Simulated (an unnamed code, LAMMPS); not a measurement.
# Glassy 57SiO2-27Al2O3-16BaO (mol %) (149 atoms): geometry optimisation

How does glassy 57SiO2-27Al2O3-16BaO (mol %) (149 atoms) relax, and what do bonds, charges and levels look like afterwards?

Calculated with the unnamed code; Kohn-Sham DFT, RPBE, PAW (set soft_2), plane waves.

### 1. Starting point

The cell holds 149 atoms: 25 Si, 24 Al, 7 Ba and 93 O. Cell: a = 12.287 Å, b = 12.287 Å, c = 12.287 Å, α = 90.0°, β = 90.0°, γ = 90.0°. 149 atoms (25 Si, 24 Al, 7 Ba, 93 O) placed at random at 3.4 g/cm³, melted at 4000 K for 10 ps at fixed volume with the Morse and Coulomb pair potential with partial charges (Pedone, Malavasi, Menziani, Cormack and Segre, J. Phys. Chem. B 110, 11780 (2006)). Quenched from 4000 K to 300 K at 25 K/ps and fixed volume, held 5 ps.

What the set-up can't give: The quench rate of 25 K/ps is orders of magnitude faster than experiment, which tends to freeze in extra defects. The starting topology of bonds comes from the classical model. Only the Γ point is sampled, in a cell whose shortest periodic width is 12 Å. The levels lack spin–orbit coupling, which is large for the heavy elements here.

### 2. How the cell was made

A classical potential makes the cell.

This step: classical MD, Morse and Coulomb pair potential with partial charges (Pedone, Malavasi, Menziani, Cormack and Segre, J. Phys. Chem. B 110, 11780 (2006)) (LAMMPS 22 Jul 2025 - Update 4).

in.lmp

```
# melt-quench of Si25Al24Ba7O93
units metal
atom_style charge
boundary p p p
region box block 0 12.2866 0 12.2866 0 12.2866
create_box 4 box
mass 1 28.0850   # Si
mass 2 26.9815   # Al
mass 3 137.3270   # Ba
mass 4 15.9990   # O
create_atoms 1 random 25 254758 NULL overlap 1.5 maxtry 2000
create_atoms 2 random 24 254765 NULL overlap 1.5 maxtry 2000
create_atoms 3 random 7 254772 NULL overlap 1.5 maxtry 2000
create_atoms 4 random 93 254779 NULL overlap 1.5 maxtry 2000
pair_style hybrid/overlay pedone 5.5 coul/long 8.0
pair_coeff * * coul/long
pair_coeff 1 4 pedone 0.340554 2.006700 2.100000 1   # Si-O
pair_coeff 2 4 pedone 0.361581 1.900442 2.164818 0.9   # Al-O
pair_coeff 3 4 pedone 0.065011 1.547596 3.393410 5   # Ba-O
pair_coeff 4 4 pedone 0.042395 1.379316 3.618701 22   # O-O
set type 1 charge 2.4
set type 2 charge 1.8
set type 3 charge 1.2
set type 4 charge -1.2
kspace_style pppm 1.0e-4
neigh_modify delay 0 every 1 check yes
thermo_style custom step time temp pe press density
thermo_modify norm yes
timestep 0.002
thermo 100
min_style cg
minimize 1e-4 1e-4 200 2000
reset_timestep 0
velocity all create 4000 254759 mom yes dist gaussian
# [... 11 lines left out ...]
fix md all nvt temp 4000 300 0.2
run 74000 post no
unfix md
thermo 1250
fix md all nvt temp 300 300 0.2
run 2500 post no
unfix md
write_dump all custom glass.dump id type xs ys zs modify sort id
```

Run with:

```
lmp -in in.lmp -log none -nocite
```

Numbers of over 12 decimals in the logs are rounded to 6 here.

What it wrote:

```text
LAMMPS (22 Jul 2025 - Update 4)
Created orthogonal box = (0 0 0) to (12.2866 12.2866 12.2866)
Created 25 atoms
Created 24 atoms
Created 7 atoms
Created 93 atoms
PPPM initialization ...
  G vector (1/distance) = 0.3917421
  grid = 15 15 15
  estimated relative force accuracy = 3.7697075e-05
   Step          Time           Temp          PotEng         Press         Density
         0   0              0              0.59154697     868014.45      3.4010196
        71   0.142          0             -14.824811      24522.475      3.4010196
Minimization stats:
  Stopping criterion = energy tolerance
  Energy initial, next-to-last, final =
     0.591546965269635  -14.8234843264214  -14.8248110296817
  Force two-norm initial, final = 437.02012 3.0533661
  Iterations, force evaluations = 71 87
   Step          Time           Temp          PotEng         Press         Density
         0   0              4000          -14.824811      68589.15       3.4010196
       500   1              2133.8961     -14.713168      49379.484      3.4010196
      1000   2              1991.0808     -14.733584      41867.657      3.4010196
   Step          Time           Temp          PotEng         Press         Density
      1000   2              1991.0808     -14.733584      41867.657      3.4010196
      1666   3.332          4233.4205     -14.308063      63515.556      3.4010196
      2499   4.998          3896.2119     -14.385348      81925.891      3.4010196
      3332   6.664          3896.7145     -14.325662      78739.269      3.4010196
      4165   8.33           3987.6714     -14.387715      82412.26       3.4010196
      4998   9.996          3842.4116     -14.420856      61106.341      3.4010196
      5831   11.662         3978.625      -14.403342      44720.684      3.4010196
[... 1 line left out ...]
   Step          Time           Temp          PotEng         Press         Density
[... 11 lines left out ...]
     80000   160            300.27705     -15.020708      9308.4373      3.4010196
   Step          Time           Temp          PotEng         Press         Density
     80000   160            300.27705     -15.020708      9308.4373      3.4010196
     81250   162.5          289.73163     -15.018944      13318.381      3.4010196
     82500   165            305.5265      -15.018707      13231.581      3.4010196
```

### 3. Single point at the start

The forces at the start show how far the geometry lies from a minimum of this functional.

input.yaml

```yaml
crystal:
  lattice:
    - [12.2866, 0.0, 0.0]
    - [0.0, 12.2866, 0.0]
    - [0.0, 0.0, 12.2866]
  atoms:
    - { symbol: Si, position: [0.21333, 0.286, 0.8365] }
    - { symbol: Si, position: [0.81789, 0.80206, 0.84074] }
    - { symbol: Si, position: [0.35854, 0.01656, 0.66028] }
    - { symbol: Si, position: [0.41071, 0.9052, 0.31879] }
    - { symbol: Si, position: [0.87982, 0.49568, 0.06578] }
    - { symbol: Si, position: [0.50801, 0.65439, 0.44861] }
    - { symbol: Si, position: [0.52581, 0.43942, 0.75592] }
    - { symbol: Si, position: [0.31871, 0.19919, 0.11382] }
    - { symbol: Si, position: [0.99805, 0.85809, 0.51617] }
    - { symbol: Si, position: [0.27252, 0.82272, 0.75342] }
    - { symbol: Si, position: [0.17645, 0.05162, 0.47714] }
    - { symbol: Si, position: [0.99546, 0.50722, 0.69657] }
    - { symbol: Si, position: [0.97535, 0.70963, 0.11565] }
    - { symbol: Si, position: [0.61257, 0.31081, 0.35369] }
    - { symbol: Si, position: [0.29323, 0.35273, 0.42178] }
    - { symbol: Si, position: [0.93735, 0.11651, 0.12861] }
    - { symbol: Si, position: [0.28669, 0.45289, 0.65825] }
    - { symbol: Si, position: [0.04792, 0.20154, 0.64225] }
    - { symbol: Si, position: [0.43028, 0.41706, 0.0218] }
    - { symbol: Si, position: [0.04261, 0.7574, 0.75027] }
    - { symbol: Si, position: [0.21986, 0.7465, 0.3345] }
    - { symbol: Si, position: [0.60985, 0.67006, 0.81648] }
    - { symbol: Si, position: [0.32712, 0.95826, 0.07955] }
    - { symbol: Si, position: [0.76342, 0.9472, 0.62739] }
    - { symbol: Si, position: [0.61677, 0.0371, 0.90104] }
    - { symbol: Al, position: [0.83354, 0.0339, 0.35089] }
    - { symbol: Al, position: [0.13842, 0.19507, 0.26943] }
    - { symbol: Al, position: [0.275, 0.66999, 0.56341] }
    - { symbol: Al, position: [0.89109, 0.39522, 0.52971] }
    - { symbol: Al, position: [0.09941, 0.90961, 0.16592] }
    - { symbol: Al, position: [0.14869, 0.54634, 0.21212] }
    - { symbol: Al, position: [0.68495, 0.36998, 0.99787] }
    [... 111 atom lines left out ...]
    - { symbol: O, position: [0.90289, 0.62468, 0.04838] }
    - { symbol: O, position: [0.42594, 0.01135, 0.39233] }
    - { symbol: O, position: [0.70687, 0.99471, 0.3684] }
    - { symbol: O, position: [0.55632, 0.94437, 0.83951] }
    - { symbol: O, position: [0.91759, 0.4496, 0.18888] }
    - { symbol: O, position: [0.00357, 0.82692, 0.0911] }
kpoints:
  mp_grid: { grid: [1, 1, 1] }
hamiltonian:
  xc: rpbe
scf:
  occupations: { method: fixed }
output:
  forces: true
```

Run with:

```
dft run input.yaml --threads 8 --pin off --max-ram 15872MiB --backend cpu --events-out ev --progress --plain --runs-dir out
```

What it wrote:

```text
Engine: dft, aarch64-unknown-linux-gnu
Pseudopotentials: kind: paw
Pseudopotential: Si, paw, valence charge 4, recommended cutoff 420 eV (normal), Si.paw
Pseudopotential: Al, paw, valence charge 3, recommended cutoff 420 eV (normal), Al.paw
Pseudopotential: Ba, paw, valence charge 10, recommended cutoff 420 eV (normal), Ba.paw
Pseudopotential: O, paw, valence charge 6, recommended cutoff 420 eV (normal), O.paw
Functional definition: RPBE
  parameter kappa = 0.804
  parameter beta = 0.066725
  exchange = rpbe_x(kappa = kappa, mu = beta*pi^2/3)
  correlation = pbe_c(beta = beta)
Crystal: 149 atoms, lattice volume = 1854.792 Å³
Basis set: ecut = 420 eV, 36257 PW (Γ), exchange–correlation on 180×180×180 points (8 copies of the dense FFT grid, shifted against one another)
Bands: 549, of which v1, the nominal top of the filled ones, is band 400 counted from 1 (399 counted from 0)
Symmetry: 1 space group operations
Space group: P1 (ITA 1), of the structure as read, at distance tolerance 1.2e-4 Å
k-points: 1
Non-local potential: Si, projectors of the file, l = 0: 2, l = 1: 2, l = 2: 2
Non-local potential: Al, projectors of the file, l = 0: 2, l = 1: 2, l = 2: 1
Non-local potential: Ba, projectors of the file, l = 0: 3, l = 1: 2, l = 2: 2, l = 3: 2
Non-local potential: O, projectors of the file, l = 0: 2, l = 1: 2, l = 2: 1
PAW form: soft (Blöchl's): semilocal exchange-correlation on the pseudo side does not see the compensation charge
PAW frozen core: Si, regenerated for the run's functional, and the local potential with it (the file was generated under x = pbe(κ = 0.804, μ = 0.219515), c = pbe(β = 0.066725))
PAW frozen core: Al, regenerated for the run's functional, and the local potential with it (the file was generated under x = pbe(κ = 0.804, μ = 0.219515), c = pbe(β = 0.066725))
PAW frozen core: Ba, regenerated for the run's functional, and the local potential with it (the file was generated under x = pbe(κ = 0.804, μ = 0.219515), c = pbe(β = 0.066725))
PAW frozen core: O, regenerated for the run's functional, and the local potential with it (the file was generated under x = pbe(κ = 0.804, μ = 0.219515), c = pbe(β = 0.066725))
PAW one-centre angular grid: Si, 110 points (default); XC on 64 Gauss nodes
PAW one-centre angular grid: Al, 110 points (default); XC on 64 Gauss nodes
PAW one-centre angular grid: Ba, 194 points (default); XC on 64 Gauss nodes
PAW one-centre angular grid: O, 110 points (default); XC on 64 Gauss nodes
Initial density: superposition of atomic densities (neutral atoms: chi_scale 0, normalization atom), corrected by the library's trained network
Initial wavefunctions: pseudopotential atomic-orbital guess
Functional: x = rpbe, c = pbe(β = 0.066725)
SCF iter   1: F=—  HF=-123760.625575 eV  |F-HF|=—  |Δ(HF+E_count)|=         —  Δρ=4.47e-3  dr2=4.11e-1  ethr=1.77e-3  ⟨swp⟩=7.0  Hψ=1907  notcnv=0  defer=147
preconditioner: auto → Resta (q_TF=auto, 2.372 Å⁻¹)  ε∞=3.3  [insulator: Δε(μ)=3.859 eV  Ē_g=15.883 eV  n_scr=436 (ndim 8)  ℏωp=24.2 eV  f_vac=0.061  ε∞_Penn≈3.3]
SCF iter   2: F=—  HF=-123760.585256 eV  |F-HF|=—  |Δ(HF+E_count)|=   4.03e-2  Δρ=2.22e-3  dr2=5.98e-2  ethr=5.14e-5  ⟨swp⟩=2.0  Hψ=862  notcnv=0  defer=147
SCF iter   3: F=—  HF=-123760.593795 eV  |F-HF|=—  |Δ(HF+E_count)|=   8.54e-3  Δρ=8.83e-4  dr2=1.71e-2  ethr=7.48e-6  ⟨swp⟩=3.0  Hψ=711  notcnv=0  defer=124
automatic band count: iteration 3 solves 526 bands in place of 549: the levels show a gap, and the empty bands left out lie too high to hold charge; the band table lists the bands solved (type scf.n_extra_bands for more)
SCF iter   4: F=—  HF=-123760.597288 eV  |F-HF|=—  |Δ(HF+E_count)|=   3.49e-3  Δρ=2.39e-4  dr2=9.98e-4  ethr=2.13e-6  ⟨swp⟩=3.0  Hψ=715  notcnv=0  defer=124
SCF iter   5: F=—  HF=-123760.597947 eV  |F-HF|=—  |Δ(HF+E_count)|=   6.59e-4  Δρ=1.34e-4  dr2=2.95e-4  ethr=1.25e-7  ⟨swp⟩=2.0  Hψ=783  notcnv=0  defer=124
SCF iter   6: F=—  HF=-123760.598171 eV  |F-HF|=—  |Δ(HF+E_count)|=   2.24e-4  Δρ=3.04e-5  dr2=1.76e-5  ethr=3.69e-8  ⟨swp⟩=2.0  Hψ=718  notcnv=0  defer=124
SCF iter   7: F=—  HF=-123760.602360 eV  |F-HF|=—  |Δ(HF+E_count)|=   4.19e-3  Δρ=1.89e-5  dr2=5.28e-6  ethr=2.20e-9  ⟨swp⟩=2.0  Hψ=924  notcnv=0  defer=124
SCF iter   8: F=—  HF=-123760.602363 eV  |F-HF|=—  |Δ(HF+E_count)|=   3.39e-6  Δρ=5.93e-6  dr2=5.92e-7  ethr=6.60e-10  ⟨swp⟩=3.0  Hψ=797  notcnv=0  defer=124
SCF iter   9: F=-123760.602364 eV  HF=-123760.602364 eV  |F-HF|=4.68e-8  |Δ(HF+E_count)|=   8.64e-7  Δρ=2.16e-6  dr2=7.85e-8  ethr=1.25e-11  ⟨swp⟩=5.0  Hψ=1633  notcnv=0
SCF 1 converged in 9 iterations: F = -123760.602364 eV  dr2 = 7.85e-8
  greatest PAW one-centre occupation: 0.955 electrons in one spin orbital (limit 2), on the Ba atom at site 52 (counted from 0), in its partial waves of l = 0
SCF converged after 9 iterations
Free energy (F): -123760.602364 eV
Harris-Foulkes:  -123760.602364 eV  (|F-HF|=4.68e-8)
Internal energy: -123760.602364 eV  (E = F + TS)
E sigma→0 (E₀):  -123760.602364 eV
Fermi energy:    5.602358 eV
--- Per-component energies (eV) ---
  E_band       = -1844.239751
  E_kinetic    = 19671.961287
  E_local      = -45234.349834  (includes V_loc(G=0)·N_el)
  E_nonlocal   = 5625.030050
  E_hartree    = 16809.788642
  E_xc         = -10554.057386
  E_vxc        = -11761.568818  (∫ρ·V_xc dr)
  E_paw        = -75746.958165  (= ΣΔE_a)
  E_vpaw       = -3765.126346  (= ΣTr[D̂ρ^β])
  E_aug_tail   = 0.235403  (compensation charges beyond the density's cutoff)
  E_ewald      = -34328.945057
  E_core_change = -3.307303  (= ΣΔE_core)
  E_smearing   = -0.000000  (= −TS)
  E_closure    = 0.000000  (closes the sum)
  Σ components = -123760.602364   (vs F -123760.602364, Δ=0.00e0)
--- Forces (eV/Å), atoms counted from 1 ---
  atom   1  Si    -4.90179084     0.82182216    -3.40381821
  atom   2  Si    -2.22833295    -0.16191384    -2.46800452
  atom   3  Si    -2.09879935    -1.36819230    -0.46379380
  atom   4  Si    -1.50335696     0.75744504    -1.14286194
  atom   5  Si    -0.40935080     0.01612421     2.94805193
  atom   6  Si    -0.17291333    -2.63449778    -0.81717669
  atom   7  Si    -3.03557250     2.48454243    -1.75306779
  atom   8  Si     1.99565731     2.55952940     2.76934973
  atom   9  Si    -1.02205832     2.27065822     0.21489992
  atom  10  Si     2.36710420     0.14783271     0.80767137
  atom  11  Si    -3.71465047     1.14851548     1.85462798
  atom  12  Si    -3.12725246     2.67295101    -2.03268139
  atom  13  Si     0.32956448    -3.44970263     2.04711141
  atom  14  Si    -0.37463219     4.27867654    -2.00370165
[...]
atom 148  O     -1.34513181     0.71041513    -0.34758014
  atom 149  O      0.77038795     4.48261897    -2.15629610
  max |Σ_I F_I| component: 1.63e-4 eV/Å
```

Run time: 14 s. Hardware: 8 threads of Arm Neoverse V2, shared host; peak memory 2.7 GiB.

Numbers from this run:

* free energy: -123760.6024 eV
* free energy per atom: -830.6081 eV/atom
* SCF cycles: 9
* r.m.s. force component: 1.406 eV/Å
* longest force: 6.024 eV/Å
* Fermi energy: 5.602 eV

The r.m.s. force component of 1.4 eV/Å sets the starting point.

Length of the force by element:

```
element  coordination  atoms  mean length of the force (eV/Å)  spread  least  most
     Al           all     24                             2.10    1.08  0.504  4.34
     Ba           all      7                            0.812   0.307  0.223  1.22
      O           all     93                             1.98    1.06  0.384  5.97
     Si           all     25                             3.15    1.06   1.59  6.02
```

(Continued in part 2 of 3.)

[Logs are printed without paths, hosts, clocks, repeated set-up lines and the standing remarks that a program may print on its own settings, such as how far it seeks lower states.]

[Hosts, paths, dates, database ids (printed as entryN), source tags and the programs' standing remarks are cut or masked in the printed files.]
